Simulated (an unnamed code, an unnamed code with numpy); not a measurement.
# AlN: gap against imposed strain, fitted and tested on a withheld row

System: AlN, 1 Al and 1 N in the cell. From the study “AlN under biaxial strain, [001] free”.

Method: DFT r2SCAN, scalar-relativistic, plane waves, PAW; PAW set soft_1 (unnamed code). Settings shared by all rows: cutoff 600 eV, 8×8×8 k-mesh. Under compression the gap changes by -9 meV for each per cent of compression (line through 5 points, worst residual 2 meV). Under tension the gap changes by -260 meV for each per cent of tension (line through 5 points, worst residual 5 meV). The strain splits the valence top: the next level lies 65 meV below it at -0.5 % and 66 meV below it at +0.5 %. Without spin–orbit coupling, spacings that are not well above its splitting, and the hole masses, are not those of the real crystal. Semilocal functionals usually give gaps that are too small, and light masses that are too light along with them.

In-plane strain imposed, axis [001] free.

The table, with one value held back:

```
imposed strain  gap (eV)
         -0.02    5.5053
        -0.015    5.5072
         -0.01    5.5104
        -0.005    5.5163
             0    5.5244
         0.005         ?
          0.01    5.2538
         0.015    5.1265
          0.02    5.0044
```

Q: What gap should the row at imposed strain = 0.005 hold? Fit a suitable law to the other rows.

**Law.** Strain of this kind splits degenerate edges, and another branch bounds the gap on each side of zero, so two straight lines meet in a kink at x = 0, where x is the imposed strain. In symbols, E_g = c0 + c1 min(x, 0) + c2 max(x, 0), with gap in eV.

**Fit.** Least squares on 8 rows gives c0 = 5.51999, c1 = 0.79989 and c2 = -26.0358.

```
imposed strain  computed      fit  computed − fit
         -0.02    5.5053  5.50399         0.00131
        -0.015    5.5072  5.50799        -0.00079
         -0.01    5.5104  5.51199        -0.00159
        -0.005    5.5163  5.51599         0.00031
             0    5.5244  5.51999         0.00441
          0.01    5.2538  5.25963        -0.00583
         0.015    5.1265  5.12945        -0.00295
          0.02    5.0044  4.99927         0.00513
```

The gap moves by -8 meV for each per cent of compression and by -260 meV for each per cent of tension.

**Prediction.** At imposed strain = 0.005 the law predicts 5.38981 eV. The computed value is 5.3864 eV, 0.00341 below the prediction (0.1 % of it). The row lies between fitted rows, so this is an interpolation. The miss is about equal to the rms residual of the fit, 0.00342.

Measured cost of this study's runs, whether or not they are used above (unnamed code, r2SCAN, AlN, 2 atoms, k-mesh 8×8×8, cutoff 600 eV), all on 4 threads of Arm Neoverse V1, shared host:

| run | dense mesh | runs | wall time |
| --- | --- | --- | --- |
| SCF | – | 22 | 0.57 to 0.8 s each |
| cell relaxation | – | 2 | 0.99 to 2.2 s each |
| SCF, dense-mesh levels and bands, from a saved state | 16×16×16 | 1 | 1.1 s |
| SCF and states at listed k-points, from a saved state | – | 9 | 0.84 to 1.2 s each |
| SCF, dense-mesh levels and bands, from a saved state | 12×12×12 | 8 | 1.3 s each |

Each time is that of one step. Some steps read the files of earlier runs, which need not all be listed here.

[Launcher and loader lines and one remark on files are left out of these logs.]

[Logs are printed without paths, hosts, clocks, repeated set-up lines and the standing remarks that a program may print on its own settings, such as how far it seeks lower states.]

[Hosts, paths, dates, database ids (printed as entryN), source tags and the programs' standing remarks are cut or masked in the printed files.]
